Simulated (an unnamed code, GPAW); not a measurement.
# Accuracy in the optics of PtS2 (model structure), part 2 of 2

How far do the settings move the optical read-outs of PtS2 (model structure)? The structure is a model built here, which may or may not match a known phase. The cell is first relaxed with the unnamed code.

GPAW 26.7.0; DFT, revPBE, plane-wave PAW (GPAW data sets), scalar-relativistic, RPA, optical limit.

So far. Step 5 (Dielectric function, RPA): The most distinct maxima of the absorbance of the free sheet, E ∥ x lie at 2.28, 7.10 and 12.18 eV, the highest at 7.10 eV.  Step 7 (Scissors of 0.5 eV): The static polarisability goes from 5.39 to 4.67 Å and the strongest peak goes from 7.08 to 7.58 eV.

### Step 8. One more variant

In this try the input is made faulty on purpose, to show what that does.

Contents of df.py:

```python
from gpaw.response.df import DielectricFunction

df = DielectricFunction('full.gpw', frequencies={'type': 'nonlinear', 'domega0': 0.03, 'omega2': 8},
                        ecut=30,
                        eta=0.15,
                        nbands=15,
                        truncation='2D',
                        txt='df.txt')
for direction in ['x']:
    df.get_polarizability(xc='RPA', direction=direction, filename=f'df_{direction}.csv')
```

Started as:

```bash
$ OMP_NUM_THREADS=1 python df.py
```

Numbers of over 12 decimals in the logs are rounded to 6 here.

The log of the run:

```text
Using integrator: PointIntegrator
NonLinearFrequencyDescriptor(from 0.000 to 56.140 eV, 480 points)
Nonperiodic BCs:  [False False  True]
Using integrator: PointIntegrator
NonLinearFrequencyDescriptor(from 0.000 to 56.140 eV, 480 points)
Nonperiodic BCs:  [False False  True]

Calculating chi0 body with:
    Ground state adapter containing:
    Number of spins: 1
    Number of kpoints: 324
    Number of irreducible kpoints: 37
    Number of completely occupied states: 14
    Number of partially occupied states: 14

    Linear response parametrization:
    q_c: [0.0, 0.0, 0.0]
    Number of frequency points: 480
    Planewave cutoff: 30.0
    Number of bands: 15
    Number of planewaves: 83
    Broadening (eta): 0.15

Integrating chi0 body.

Symmetries of q_c:
    Direct symmetries (Uq -> q): 6
    Indirect symmetries (TUq -> q): 6
In total 12 allowed symmetries.

37 groups of equivalent kpoints. 88.580247% reduction.

Integral kind: spectral function

Calculating chi0 optical extensions with:
    Ground state adapter containing:
    Number of spins: 1
    Number of kpoints: 324
    Number of irreducible kpoints: 37
    Number of completely occupied states: 14
    Number of partially occupied states: 14

    Linear response parametrization:
    Number of frequency points: 480
    Planewave cutoff: 30.0
    Number of bands: 15
    Number of planewaves: 83
    Broadening (eta): 0.15
Integrating chi0 head and wings.

Symmetries of q_c:
    Direct symmetries (Uq -> q): 6
    Indirect symmetries (TUq -> q): 6
In total 12 allowed symmetries.

37 groups of equivalent kpoints. 88.580247% reduction.

Integral kind: spectral function wings
```

The run finished. A setting was moved off its sound value on purpose, so it serves as a test and not as the result.

The fault put into the input: too few bands in the response.

The base run's input doesn't have this fault.

The static polarisability goes from 5.39 to 3.34 Å and the strongest peak, at 7.08 eV before, now lies at 2.24 eV.

The runs together. Absorbance of the free sheet against photon energy; read off at these points:

```csv
photon energy (eV),sound run (%),this run (%)
0.00,0,0
0.50,0.0350,0.0296
1.00,0.190,0.166
1.50,0.882,0.820
2.00,8.87,8.93
2.24,12.1,12.0
2.28,12.2,11.9
2.50,11.2,9.68
3.00,11.1,5.81
3.50,9.20,4.09
4.00,8.68,4.54
4.50,6.73,2.33
5.00,4.57,3.00
5.50,6.04,4.56
6.00,5.60,2.37
6.50,9.56,2.32
7.00,14.2,2.35
7.10,14.3,2.43
7.50,11.7,1.04
8.00,8.37,0.408
8.50,6.38,0.204
9.00,4.66,0.137
9.50,4.24,0.107
10.00,5.45,0.0886
10.50,5.70,0.0757
11.00,6.40,0.0663
11.50,7.30,0.0594
12.00,9.25,0.0548
12.18,9.44,0.0538
12.50,9.08,0.0532
13.00,8.44,0.0591
13.50,6.69,0.126
14.00,6.19,0.365
14.50,5.04,0.429
15.00,5.20,0.315
15.50,5.43,0.102
16.00,5.27,0.0499
16.50,5.24,0.0346
17.00,4.76,0.0278
17.50,4.26,0.0243
18.00,3.74,0.0220
```

### Step 9. Broadening, 0.3 eV

The broadening is typed; it stands in for lifetimes and for the finite mesh, and it sets peak heights.

df.py: that of step 8 with these lines changed.

```diff
@@ -4,4 +4,4 @@
                         ecut=30,
-                        eta=0.15,
-                        nbands=15,
+                        eta=0.3,
+                        nbands=50,
                         truncation='2D',
```

Started as:

```bash
$ OMP_NUM_THREADS=1 python df.py
```

The log of the run:

```text
Using integrator: PointIntegrator
NonLinearFrequencyDescriptor(from 0.000 to 75.033 eV, 513 points)
Nonperiodic BCs:  [False False  True]
Using integrator: PointIntegrator
NonLinearFrequencyDescriptor(from 0.000 to 75.033 eV, 513 points)
Nonperiodic BCs:  [False False  True]

Calculating chi0 body with:
    Ground state adapter containing:
    Number of spins: 1
    Number of kpoints: 324
    Number of irreducible kpoints: 37
    Number of completely occupied states: 14
    Number of partially occupied states: 14

    Linear response parametrization:
    q_c: [0.0, 0.0, 0.0]
[...]
Calculating chi0 optical extensions with:
    Ground state adapter containing:
    Number of spins: 1
    Number of kpoints: 324
    Number of irreducible kpoints: 37
    Number of completely occupied states: 14
    Number of partially occupied states: 14

    Linear response parametrization:
    Number of frequency points: 513
    Planewave cutoff: 30.0
    Number of bands: 50
    Number of planewaves: 83
    Broadening (eta): 0.3
Integrating chi0 head and wings.

Symmetries of q_c:
    Direct symmetries (Uq -> q): 6
    Indirect symmetries (TUq -> q): 6
In total 12 allowed symmetries.

37 groups of equivalent kpoints. 88.580247% reduction.

Integral kind: spectral function wings
```

This step gave:

| Property | Result |
| --- | --- |
| static polarisability along x | 5.349 Å |
| strongest absorbance peak | 7.078 eV |
| peak absorbance | 12.63 % |

The runs together. The absorbance of the free sheet by photon energy; read off at these points:

```csv
photon energy (eV),base run (%),"broadening, 0.3 eV (%)"
0.00,0,0
0.50,0.0350,0.0680
1.00,0.190,0.362
1.50,0.882,1.51
2.00,8.87,7.08
2.28,12.2,9.87
2.50,11.2,10.1
2.94,11.2,10.2
3.00,11.1,10.2
3.50,9.20,9.22
4.00,8.68,8.44
4.50,6.73,6.85
5.00,4.57,5.32
5.50,6.04,5.98
6.00,5.60,6.40
6.50,9.56,9.41
7.00,14.2,12.5
7.10,14.3,12.6
7.50,11.7,11.2
8.00,8.37,8.64
8.50,6.38,6.61
9.00,4.66,5.26
9.50,4.24,4.77
10.00,5.45,5.42
10.50,5.70,5.84
11.00,6.40,6.39
11.50,7.30,7.31
12.00,9.25,8.72
12.18,9.44,8.89
12.50,9.08,8.74
13.00,8.44,8.18
13.50,6.69,6.93
14.00,6.19,6.14
14.50,5.04,5.36
15.00,5.20,5.31
15.50,5.43,5.40
16.00,5.27,5.30
16.50,5.24,5.16
17.00,4.76,4.78
17.50,4.26,4.36
18.00,3.74,3.88
```

The static polarisability goes from 5.39 to 5.35 Å and the strongest peak stays at 7.08 eV.

### Step 10. Tetrahedron sum

Another way to do the sum over the zone.

df.py: that of step 9 with these lines changed.

```diff
@@ -4,5 +4,6 @@
                         ecut=30,
-                        eta=0.3,
+                        eta=0.15,
                         nbands=50,
                         truncation='2D',
+                        integrationmode='tetrahedron integration',
                         txt='df.txt')
```

Started as:

```bash
$ OMP_NUM_THREADS=1 python df.py
```

The log of the run:

```text
Using integrator: TetrahedronIntegrator
NonLinearFrequencyDescriptor(from 0.000 to 75.033 eV, 513 points)
Nonperiodic BCs:  [False False  True]
Using integrator: TetrahedronIntegrator
NonLinearFrequencyDescriptor(from 0.000 to 75.033 eV, 513 points)
Nonperiodic BCs:  [False False  True]

Calculating chi0 body with:
    Ground state adapter containing:
    Number of spins: 1
    Number of kpoints: 324
    Number of irreducible kpoints: 37
    Number of completely occupied states: 14
    Number of partially occupied states: 14

    Linear response parametrization:
[...]
37 groups of equivalent kpoints. 88.580247% reduction.

Calculating chi0 optical extensions with:
    Ground state adapter containing:
    Number of spins: 1
    Number of kpoints: 324
    Number of irreducible kpoints: 37
    Number of completely occupied states: 14
    Number of partially occupied states: 14

    Linear response parametrization:
    Number of frequency points: 513
    Planewave cutoff: 30.0
    Number of bands: 50
    Number of planewaves: 83
    Broadening (eta): 0.15
Integrating chi0 head and wings.

Symmetries of q_c:
    Direct symmetries (Uq -> q): 6
    Indirect symmetries (TUq -> q): 6
In total 12 allowed symmetries.

37 groups of equivalent kpoints. 88.580247% reduction.
```

Read-outs, printed or worked out from the files:

| Property | Result |
| --- | --- |
| static polarisability along x | 5.323 Å |
| strongest absorbance peak | 7.093 eV |
| peak absorbance | 14.21 % |

The tetrahedron sum gives smoother curves; where it departs from the point sum, at least one of the two isn't converged on this mesh.

The runs together. Table of absorbance of the free sheet by photon energy; read off at these points:

```csv
photon energy (eV),base run (%),tetrahedron sum (%)
0.00,0,0
0.50,0.0350,0.0331
1.00,0.190,0.178
1.50,0.882,0.792
2.00,8.87,7.74
2.28,12.2,12.0
2.32,12.2,12.0
2.50,11.2,11.3
3.00,11.1,11.7
3.50,9.20,9.59
4.00,8.68,8.66
4.50,6.73,6.84
5.00,4.57,4.45
5.50,6.04,6.13
6.00,5.60,5.64
6.50,9.56,9.57
7.00,14.2,14.0
7.10,14.3,14.2
7.50,11.7,11.5
8.00,8.37,8.63
8.50,6.38,6.43
9.00,4.66,4.75
9.50,4.24,4.37
10.00,5.45,5.33
10.50,5.70,5.62
11.00,6.40,6.51
11.50,7.30,7.08
12.00,9.25,9.48
12.18,9.44,9.79
12.50,9.08,9.50
13.00,8.44,8.24
13.50,6.69,6.66
14.00,6.19,6.19
14.50,5.04,5.14
15.00,5.20,5.20
15.50,5.43,5.36
16.00,5.27,5.23
16.50,5.24,5.19
17.00,4.76,4.77
17.50,4.26,4.30
18.00,3.74,3.83
```

The static polarisability goes from 5.39 to 5.32 Å and the strongest peak goes from 7.08 to 7.09 eV.

### Step 11. Result

Missteps, static runs and runs along another axis are left out of this table.

Results by setting:

```csv
no.,run,static polarisability along x (Å),strongest absorbance peak (eV)
1,"dielectric function, RPA",5.393,7.077
2,scissors of 0.5 eV,4.672,7.579
3,"broadening, 0.3 eV",5.349,7.078
4,tetrahedron sum,5.323,7.093
```

### Step 12. Results

```yaml
static_polarisability_along_x: 5.39 Å
strongest_absorbance_peak: 7.08 eV
peak_absorbance: 14.4 %
```

**Reading.** The static polarisability, missteps apart, moves most in “scissors of 0.5 eV” (-13 %) and “tetrahedron sum” (-1 %). It changes by under 1 % in “broadening, 0.3 eV”. In the base run the highest peak of the absorbance is 14.4 % of normally incident light, at 7.08 eV (E ∥ x, up to 18 eV). Across the runs of step 11 the static polarisability along x runs from 4.67 Å (scissors of 0.5 eV) to 5.39 Å (dielectric function, RPA). Excitons and phonon-assisted transitions are missing; revPBE gaps are as a rule too small, which pulls the onset down and the polarisability up. Spin-orbit coupling is left out although heavy atoms are present. The sum runs over mesh points, so small or evenly spaced maxima can still be ripples of the mesh. The curves end at 18 eV, about where the summed bands run out. GPAW gives the polarisability directly, with the Coulomb interaction cut off across the sheet. In this version of GPAW the matrix elements of the optical limit are incomplete, which can lower ε − 1 by up to a tenth where first-row anions or d states rule, and shift it by more in d metals.

[Machine, clock and banner lines and Python warnings are left out of the logs.]

[Logs are printed without paths, hosts, clocks, repeated set-up lines and the standing remarks that a program may print on its own settings, such as how far it seeks lower states.]

[Hosts, paths, dates, database ids (printed as entryN), source tags and the programs' standing remarks are cut or masked in the printed files.]
